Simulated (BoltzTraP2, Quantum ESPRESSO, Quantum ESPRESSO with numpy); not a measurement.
# BN: deformation potentials from strained cells, part 2 of 2

What does a small strain do to the gap and valleys of BN?

Quantum ESPRESSO 7.5; DFT PBEsol, scalar-relativistic, plane waves, PseudoDojo norm-conserving pseudopotentials.

So far. Step 6 (Ground state of the strained cell: uniform, -1 %): The run ends at a pressure of 10.52 GPa. Step 8 (Ground state of the strained cell: along z, +1 %): The run ends at a pressure of 2.43 GPa.

The database entry behind the starting cell differs from later determinations by our own check (about 0.3 % short, minor phase), so it need not match the best structure at ambient conditions.

### Step 9. Strained cell: along z, +1 %

The input, bands.in:

```
 &control
  verbosity = 'high'
    calculation='bands',
    prefix='x',
    outdir='./tmp',
    pseudo_dir='./pseudo',
 /
 &system
  nbnd = 16
    ibrav=0,
    nat=4,
    ntyp=2,
    ecutwfc=84.0,
    occupations='fixed',
 /
 &electrons
  diago_full_acc = .true.
  diago_thr_init = 1.0d-9
    conv_thr=1.0d-10,
    mixing_beta=0.7,
    electron_maxstep=100,
 /
ATOMIC_SPECIES
 B      10.8100  B.upf
 N      14.0070  N.upf
CELL_PARAMETERS angstrom
     2.498240000    0.000000000    0.000000000
    -1.249120000    2.163539000    0.000000000
     0.000000000    0.000000000    6.702057000
ATOMIC_POSITIONS crystal
 B      0.333333000   0.666667000   0.250000000
 B      0.666667000   0.333333000   0.750000000
 N      0.333333000   0.666667000   0.750000000
 N      0.666667000   0.333333000   0.250000000
K_POINTS crystal
 7
   0.500000000  0.500000000  0.000000000 1
   0.000000000  0.500000000  0.000000000 1
   0.500000000  0.000000000  0.000000000 1
   0.333333333  0.333333333  0.500000000 1
   0.390913133  0.304543434  0.000000000 1
  -0.304543434 -0.304543434  0.000000000 1
  -0.304543434 -0.390913133  0.000000000 1
```

The run is started by

```console
$ OMP_NUM_THREADS=1 mpirun -n 8 pw.x -nk 8 -in bands.in > bands.out
```

Output:

```text
[banner, memory and clock lines left out]
Program PWSCF v.7.5

     Atomic positions and unit cell read from directory:
     ./tmp/x.save/

     Message from routine setup:
     using ibrav=0 with symmetry is DISCOURAGED, use correct ibrav instead

     Message from routine divide_et_impera:
     suboptimal parallelization: some nodes have no k-points

     G-vector sticks info

     bravais-lattice index     =            0
     lattice parameter (alat)  =       4.7210  a.u.
     unit-cell volume          =     244.4576 (a.u.)^3
     number of atoms/cell      =            4
[...]
k = 0.0000 0.5774 0.0000 (  3178 PWs)   bands (ev):

    -9.9305  -9.8646  -4.3519  -4.2923   0.4431   0.5030   3.1557   4.1356
[...]
k = 0.5000 0.2887 0.0000 (  3178 PWs)   bands (ev):

[...]
k = 0.3333 0.5774 0.1864 (  3180 PWs)   bands (ev):

[...]
[... levels at further points cut ...]
          k =-0.3045-0.6272 0.0000 (  3189 PWs)   bands (ev):

    -9.4039  -9.3600  -3.5033  -3.3882  -2.2992  -2.2821   4.1458   4.6384
     9.3679   9.6686  15.4403  16.9893  18.1404  18.4959  21.2561  21.5132

     XML data file, pseudopotentials, collected wavefunctions
```

Run time: 1.8 s. Hardware: 8 MPI ranks of Intel Xeon 6975P-C (Granite Rapids), shared host; peak memory 0.28 GiB; 12 s of CPU time.

From the highest filled level of the list; bands 1 to 8 are filled. Levels at the listed points:

```
     k1       k2   k3  band 6 (eV)  band 7 (eV)  band 8 (eV)  band 9 (eV)  band 10 (eV)  band 11 (eV)
    0.5      0.5    0       -4.135       -1.483      -0.5028         4.18         5.545         9.521
      0      0.5    0       -4.135       -1.483      -0.5027         4.18         5.545         9.521
    0.5        0    0       -4.135       -1.483      -0.5027         4.18         5.545         9.521
 0.3333   0.3333  0.5       -7.182      -0.0431      -0.0431        4.577         4.577         11.79
 0.3909   0.3045    0        -6.92      -0.4925            0         4.73          5.03          10.8
-0.3045  -0.3045    0        -6.92      -0.4925            0         4.73          5.03          10.8
-0.3045  -0.3909    0        -6.92      -0.4925            0         4.73          5.03          10.8
```

### Step 10. Ground state of the strained cell: along z, -1 %

The same strain reversed: the difference of the two runs gives the linear term.

The cell differs from the one that the last finished run ended in (c 6.702 → 6.569 Å).

The input, scf.in:

```
 &control
    calculation='scf',
    prefix='x',
    outdir='./tmp',
    pseudo_dir='./pseudo',
    tprnfor=.true.,
    tstress=.true.,
 /
 &system
    ibrav=0,
    nat=4,
    ntyp=2,
    ecutwfc=84.0,
    occupations='fixed',
    nbnd=10,
 /
 &electrons
    conv_thr=1.0d-10,
    mixing_beta=0.7,
    electron_maxstep=100,
 /
ATOMIC_SPECIES
 B      10.8100  B.upf
 N      14.0070  N.upf
CELL_PARAMETERS angstrom
     2.498240000    0.000000000    0.000000000
    -1.249120000    2.163539000    0.000000000
     0.000000000    0.000000000    6.569343000
ATOMIC_POSITIONS crystal
 B      0.333333000   0.666667000   0.250000000
 B      0.666667000   0.333333000   0.750000000
 N      0.333333000   0.666667000   0.750000000
 N      0.666667000   0.333333000   0.250000000
K_POINTS automatic
 9 9 4 0 0 0
```

The run is started by

```console
$ OMP_NUM_THREADS=1 mpirun -n 8 pw.x -nk 8 -in scf.in > scf.out
```

Output:

```text
[banner, memory and clock lines left out]
Program PWSCF v.7.5

     Message from routine setup:
     using ibrav=0 with symmetry is DISCOURAGED, use correct ibrav instead

     G-vector sticks info

     bravais-lattice index     =            0
     lattice parameter (alat)  =       4.7210  a.u.
     unit-cell volume          =     239.6169 (a.u.)^3
     number of atoms/cell      =            4
     number of atomic types    =            2
     number of electrons       =        16.00
[...]
atom    4 type  2   force =     0.00000000    0.00000000    0.00000000

     Total force =     0.000000     Total SCF correction =     0.000000

     Computing stress (Cartesian axis) and pressure

          total   stress  (Ry/bohr**3)                   (kbar)     P=       26.64
   0.00023192  -0.00000000   0.00000000           34.12       -0.00        0.00
   0.00000000   0.00023192   0.00000000            0.00       34.12        0.00
   0.00000000   0.00000000   0.00007954            0.00        0.00       11.70

     XML data file, charge density, pseudopotentials, collected wavefunctions
[key lines of the parts left out:]
!    total energy              =     -53.47856743 Ry
convergence has been achieved in  18 iterations
```

Run time: 5 s. Hardware: 8 MPI ranks; peak memory 0.28 GiB.

The run ends at a pressure of 2.66 GPa.

### Step 11. Strained cell: along z, -1 %

Edit bands.in of step 9 so:

```diff
@@ -28,3 +28,3 @@
     -1.249120000    2.163539000    0.000000000
-     0.000000000    0.000000000    6.702057000
+     0.000000000    0.000000000    6.569343000
 ATOMIC_POSITIONS crystal
```

The run is started by

```console
$ OMP_NUM_THREADS=1 mpirun -n 8 pw.x -nk 8 -in bands.in > bands.out
```

Output:

```text
[banner, memory and clock lines left out]
Program PWSCF v.7.5

     Atomic positions and unit cell read from directory:
     ./tmp/x.save/

     Message from routine setup:
     using ibrav=0 with symmetry is DISCOURAGED, use correct ibrav instead

     Message from routine divide_et_impera:
     suboptimal parallelization: some nodes have no k-points

     G-vector sticks info

     bravais-lattice index     =            0
     lattice parameter (alat)  =       4.7210  a.u.
     unit-cell volume          =     239.6169 (a.u.)^3
     number of atoms/cell      =            4
[...]
k = 0.0000 0.5774 0.0000 (  3122 PWs)   bands (ev):

    -9.7242  -9.6464  -4.1443  -4.0747   0.6503   0.7227   3.3017   4.3924
[...]
k = 0.5000 0.2887 0.0000 (  3122 PWs)   bands (ev):

[...]
k = 0.3333 0.5774 0.1901 (  3120 PWs)   bands (ev):

[...]
[... levels at further points cut ...]
          k =-0.3045-0.6272 0.0000 (  3131 PWs)   bands (ev):

    -9.1953  -9.1436  -3.3007  -3.1664  -2.0874  -2.0678   4.3118   4.8577
     9.5902   9.9324  15.5824  17.2467  18.3653  18.7090  21.7804  21.7826

     XML data file, pseudopotentials, collected wavefunctions
```

Elapsed: 1.7 s, on 8 MPI ranks; peak memory 0.28 GiB; 11 s of CPU time.

From the highest filled level of the list; bands 1 to 8 are filled. Levels at the listed points:

| k1 | k2 | k3 | band 6 (eV) | band 7 (eV) | band 8 (eV) | band 9 (eV) | band 10 (eV) | band 11 (eV) |
| --- | --- | --- | --- | --- | --- | --- | --- | --- |
| 0.5 | 0.5 | 0 | -4.135 | -1.556 | -0.4653 | 4.14 | 5.626 | 9.53 |
| 0 | 0.5 | 0 | -4.135 | -1.556 | -0.4652 | 4.14 | 5.626 | 9.53 |
| 0.5 | 0 | 0 | -4.135 | -1.556 | -0.4652 | 4.14 | 5.626 | 9.53 |
| 0.3333 | 0.3333 | 0.5 | -7.191 | -0.053 | -0.053 | 4.561 | 4.561 | 11.76 |
| 0.3909 | 0.3045 | 0 | -6.926 | -0.5458 | 0 | 4.732 | 5.075 | 10.72 |
| -0.3045 | -0.3045 | 0 | -6.925 | -0.5458 | 0 | 4.732 | 5.075 | 10.72 |
| -0.3045 | -0.3909 | 0 | -6.926 | -0.5458 | 0 | 4.732 | 5.075 | 10.72 |

### Step 12. Deformation potentials

Levels of different cells share no zero. Differences between bands need none; single edges are taken against the potential at the nuclei.

This step: DFT PBEsol, scalar-relativistic, plane waves, PseudoDojo norm-conserving pseudopotentials (Quantum ESPRESSO with numpy post-processing).

This step gave:

| Quantity | Value |
| --- | --- |
| modulus for uniform scaling (Voigt) | 251.3 GPa |
| conduction volume potential | 2.695 eV, from the electrostatic potential at the nuclei |
| valence volume potential | 3.71 eV, from the electrostatic potential at the nuclei |
| bulk modulus | 23.1 GPa |
| volume deformation potential of the gap | -1.014 eV, dE_gap/dlnV |

Central differences at +-0.01; hydro per unit volume strain; mean over a degenerate set; potential at the nuclei: smooth potential under a Gaussian of 0.2 Å, mean over atoms; neither reference gives absolute potentials. Deformation, by row:

```csv
strain,band,point,kx (Å⁻¹),ky (Å⁻¹),kz (Å⁻¹),"dE/d(strain), from the electrostatic potential at the nuclei (eV)",the same from the deepest semicore band (eV),lowest branch less the mean (eV),highest branch less the mean (eV)
hydro,conduction,M,-1.258,0.726,0,2.695,-,-,-
hydro,conduction,H,-1.677,0,-0.473,1.377,-,0,0
hydro,valence,Γ-K 0.91,-1.532,0,0,3.71,-,-,-
zz,conduction,M,-1.258,0.726,0,1.749,-,-,-
zz,conduction,H,-1.677,0,-0.473,0.579,-,-0.001,0.001
zz,valence,Γ-K 0.91,-1.532,0,0,-0.249,-,-,-
```

One per cent more volume, by uniform scaling, moves the gap of 4.16 eV by -10 meV.

### Step 13. Ground state of the strained cell: along x, +1 %

A run of this session that gave no result, listed at the end.

This step: DFT PBEsol, scalar-relativistic, plane waves, PseudoDojo norm-conserving pseudopotentials (Quantum ESPRESSO 7.5).

The cell differs from the one that the last finished run ended in (a 2.498 → 2.523 Å, b 2.498 → 2.505 Å, c 6.569 → 6.636 Å, γ 120.0 → 120.2°).

The input, relax.in:

```
 &control
    calculation='relax',
    prefix='x',
    outdir='./tmp',
    pseudo_dir='./pseudo',
    tprnfor=.true.,
    tstress=.true.,
    forc_conv_thr=2.0d-05,
    etot_conv_thr=1.0d-07,
    nstep=40,
 /
 &system
    ibrav=0,
    nat=4,
    ntyp=2,
    ecutwfc=84.0,
    occupations='fixed',
    nbnd=10,
 /
 &electrons
    conv_thr=1.0d-10,
    mixing_beta=0.7,
    electron_maxstep=100,
 /
 &ions
 /
ATOMIC_SPECIES
 B      10.8100  B.upf
 N      14.0070  N.upf
CELL_PARAMETERS angstrom
     2.523222400    0.000000000    0.000000000
    -1.261611200    2.163539000    0.000000000
     0.000000000    0.000000000    6.635700000
ATOMIC_POSITIONS crystal
 B      0.333333000   0.666667000   0.250000000
 B      0.666667000   0.333333000   0.750000000
 N      0.333333000   0.666667000   0.750000000
 N      0.666667000   0.333333000   0.250000000
K_POINTS automatic
 9 9 4 0 0 0
```

The run is started by

```console
$ OMP_NUM_THREADS=1 mpirun -n 8 pw.x -nk 8 -in relax.in > relax.out
```

Output:

```text
[banner, memory and clock lines left out]
Program PWSCF v.7.5

     Message from routine setup:
     using ibrav=0 with symmetry is DISCOURAGED, use correct ibrav instead

     G-vector sticks info

     bravais-lattice index     =            0
     lattice parameter (alat)  =       4.7682  a.u.
     unit-cell volume          =     244.4576 (a.u.)^3
     number of atoms/cell      =            4
     number of atomic types    =            2
     number of electrons       =        16.00
     number of Kohn-Sham states=           10
     kinetic-energy cutoff     =      84.0000  Ry
     charge density cutoff     =     336.0000  Ry
     scf convergence threshold =      1.0E-10
     mixing beta               =       0.7000
     number of iterations used =            8  plain     mixing
     energy convergence thresh.=      1.0E-07
     force convergence thresh. =      2.0E-05
     Exchange-correlation= PBESOL
                           (   1   4  10   8   0   0   0)
     nstep                     =           40

     celldm(1)=   4.768199  celldm(2)=   0.000000  celldm(3)=   0.000000
     celldm(4)=   0.000000  celldm(5)=   0.000000  celldm(6)=   0.000000

     crystal axes: (cart. coord. in units of alat)
               a(1) = (   1.000000   0.000000   0.000000 )
               a(2) = (  -0.500000   0.857451   0.000000 )
               a(3) = (   0.000000   0.000000   2.629851 )

     reciprocal axes: (cart. coord. in units 2 pi/alat)
               b(1) = (  1.000000  0.583124 -0.000000 )
               b(2) = (  0.000000  1.166248  0.000000 )
               b(3) = (  0.000000 -0.000000  0.380250 )

     PseudoPot. # 1 for B  read from file:
     ./pseudo/B.upf
     Pseudo is Norm-conserving + core correction, Zval =  3.0
     Using radial grid of 1534 points,  4 beta functions with:
                l(1) =   0
                l(2) =   0
                l(3) =   1
[...]
PseudoPot. # 2 for N  read from file:
     ./pseudo/N.upf
     Pseudo is Norm-conserving + core correction, Zval =  5.0
     Using radial grid of 1058 points,  4 beta functions with:
[...]
l(3) =   1
                l(4) =   1

     atomic species   valence    mass     pseudopotential
     B                 3.00    10.81000     B ( 1.00)
     N                 5.00    14.00700     N ( 1.00)

      8 Sym. Ops., with inversion, found ( 4 have fractional translation)

   Cartesian axes

     site n.     atom                  positions (alat units)
         1        B      tau(   1) = (  -0.0000005   0.5716341   0.6574629  )
         2        B      tau(   2) = (   0.5000005   0.2858166   1.9723886  )
         3        N      tau(   3) = (  -0.0000005   0.5716341   1.9723886  )
         4        N      tau(   4) = (   0.5000005   0.2858166   0.6574629  )

[...]
Threshold (ethr) on eigenvalues was too large:
     Diagonalizing with lowered threshold

[...]
total energy              =     -53.47856952 Ry
[...]
iteration #  3     ecut=    84.00 Ry     beta= 0.70
     Davidson diagonalization with overlap
     ethr =  1.00E-13,  avg # of iterations =  2.3

     total energy              =     -53.47856952 Ry
     estimated scf accuracy    <          1.0E-12 Ry

     iteration #  4     ecut=    84.00 Ry     beta= 0.70
     Davidson diagonalization with overlap
     ethr =  1.00E-13,  avg # of iterations =  1.0

     End of self-consistent calculation

[...]
k = 0.4444 0.3887-0.1901 (  3188 PWs)   bands (ev):

[...]
k = 0.4444 0.5183-0.1901 (  3182 PWs)   bands (ev):

[...]
k = 0.4444-0.1296 0.0000 (  3188 PWs)   bands (ev):

[...]
k = 0.4444-0.1296 0.0951 (  3193 PWs)   bands (ev):

[...]
k = 0.4444-0.1296-0.1901 (  3180 PWs)   bands (ev):

[...]
k = 0.4444 0.0000 0.0000 (  3173 PWs)   bands (ev):

[...]
k = 0.4444 0.0000 0.0951 (  3184 PWs)   bands (ev):

   -10.5309 -10.3967  -2.3931  -2.3849  -0.6163  -0.5778   2.2037   3.3332
    10.8791  11.2647

          k = 0.4444-0.0000-0.1901 (  3190 PWs)   bands (ev):

   -10.4646 -10.4646  -2.3911  -2.3911  -0.5995  -0.5995   2.7476   2.7476
    10.9940  10.9940

     highest occupied, lowest unoccupied level (ev):     4.6113    8.8942

!    total energy              =     -53.47856952 Ry
     estimated scf accuracy    <          2.2E-14 Ry

     The total energy is the sum of the following terms:
     one-electron contribution =     -15.72927301 Ry
     hartree contribution      =      16.16931641 Ry
     xc contribution           =     -17.14159719 Ry
     ewald contribution        =     -36.77701573 Ry

     convergence has been achieved in   4 iterations

     Forces acting on atoms (cartesian axes, Ry/au):

[...]
atom    3 type  2   force =     0.00000000   -0.00002222    0.00000000
     atom    4 type  2   force =     0.00000000    0.00002222    0.00000000

     Total force =     0.000066     Total SCF correction =     0.000000

     Computing stress (Cartesian axis) and pressure

          total   stress  (Ry/bohr**3)                   (kbar)     P=      -10.61
[...]
0.00000000   0.00008838   0.00000000            0.00       13.00        0.00
   0.00000000   0.00000000   0.00006019            0.00        0.00        8.85

     Message from routine bfgs:
     history already reset at previous step: exiting
     Energy error            =      4.1E-09 Ry
     Gradient error          =      4.1E-05 Ry/Bohr

     bfgs failed after   5 scf cycles and   4 bfgs steps, convergence not achieved
     (criteria: energy <  1.0E-07 Ry, force <  2.0E-05 Ry/Bohr)

     End of BFGS Geometry Optimization

     Final energy             =     -53.4785695214 Ry

     File ./tmp/x.bfgs deleted, as requested
Begin final coordinates

ATOMIC_POSITIONS (crystal)
[...]
N                0.3329549273        0.6659108546        0.7500000000
N                0.6670450727        0.3340891454        0.2500000000
End final coordinates

     XML data file, charge density, pseudopotentials, collected wavefunctions
```

The job ended after 14 s (8 MPI ranks; peak memory 0.28 GiB).

The run stopped before the relaxation met all its tests.

### Step 14. Summary of results

| Property | Result |
| --- | --- |
| modulus for uniform scaling (Voigt) | 251.3 GPa |
| conduction volume potential | 2.695 eV, from the electrostatic potential at the nuclei |
| valence volume potential | 3.71 eV, from the electrostatic potential at the nuclei |
| bulk modulus | 23.1 GPa |
| volume deformation potential of the gap | -1.014 eV, dE_gap/dlnV |

The gap changes by -1.01 eV per unit of uniform volume strain; no pressure coefficient is given, since the simple scheme used here fails for monoclinic and triclinic cells, for very soft cells and where levels near the edge can cross. Uniform shrinking of the cell opens the gap. Differences between bands need no reference. Shifts of a single edge depend on the reference, and the one used here is not absolute.

[Launcher and loader lines and one remark on files are left out of these logs.]

[Logs are printed without paths, hosts, clocks, repeated set-up lines and the standing remarks that a program may print on its own settings, such as how far it seeks lower states.]

[Hosts, paths, dates, database ids (printed as entryN), source tags and the programs' standing remarks are cut or masked in the printed files.]
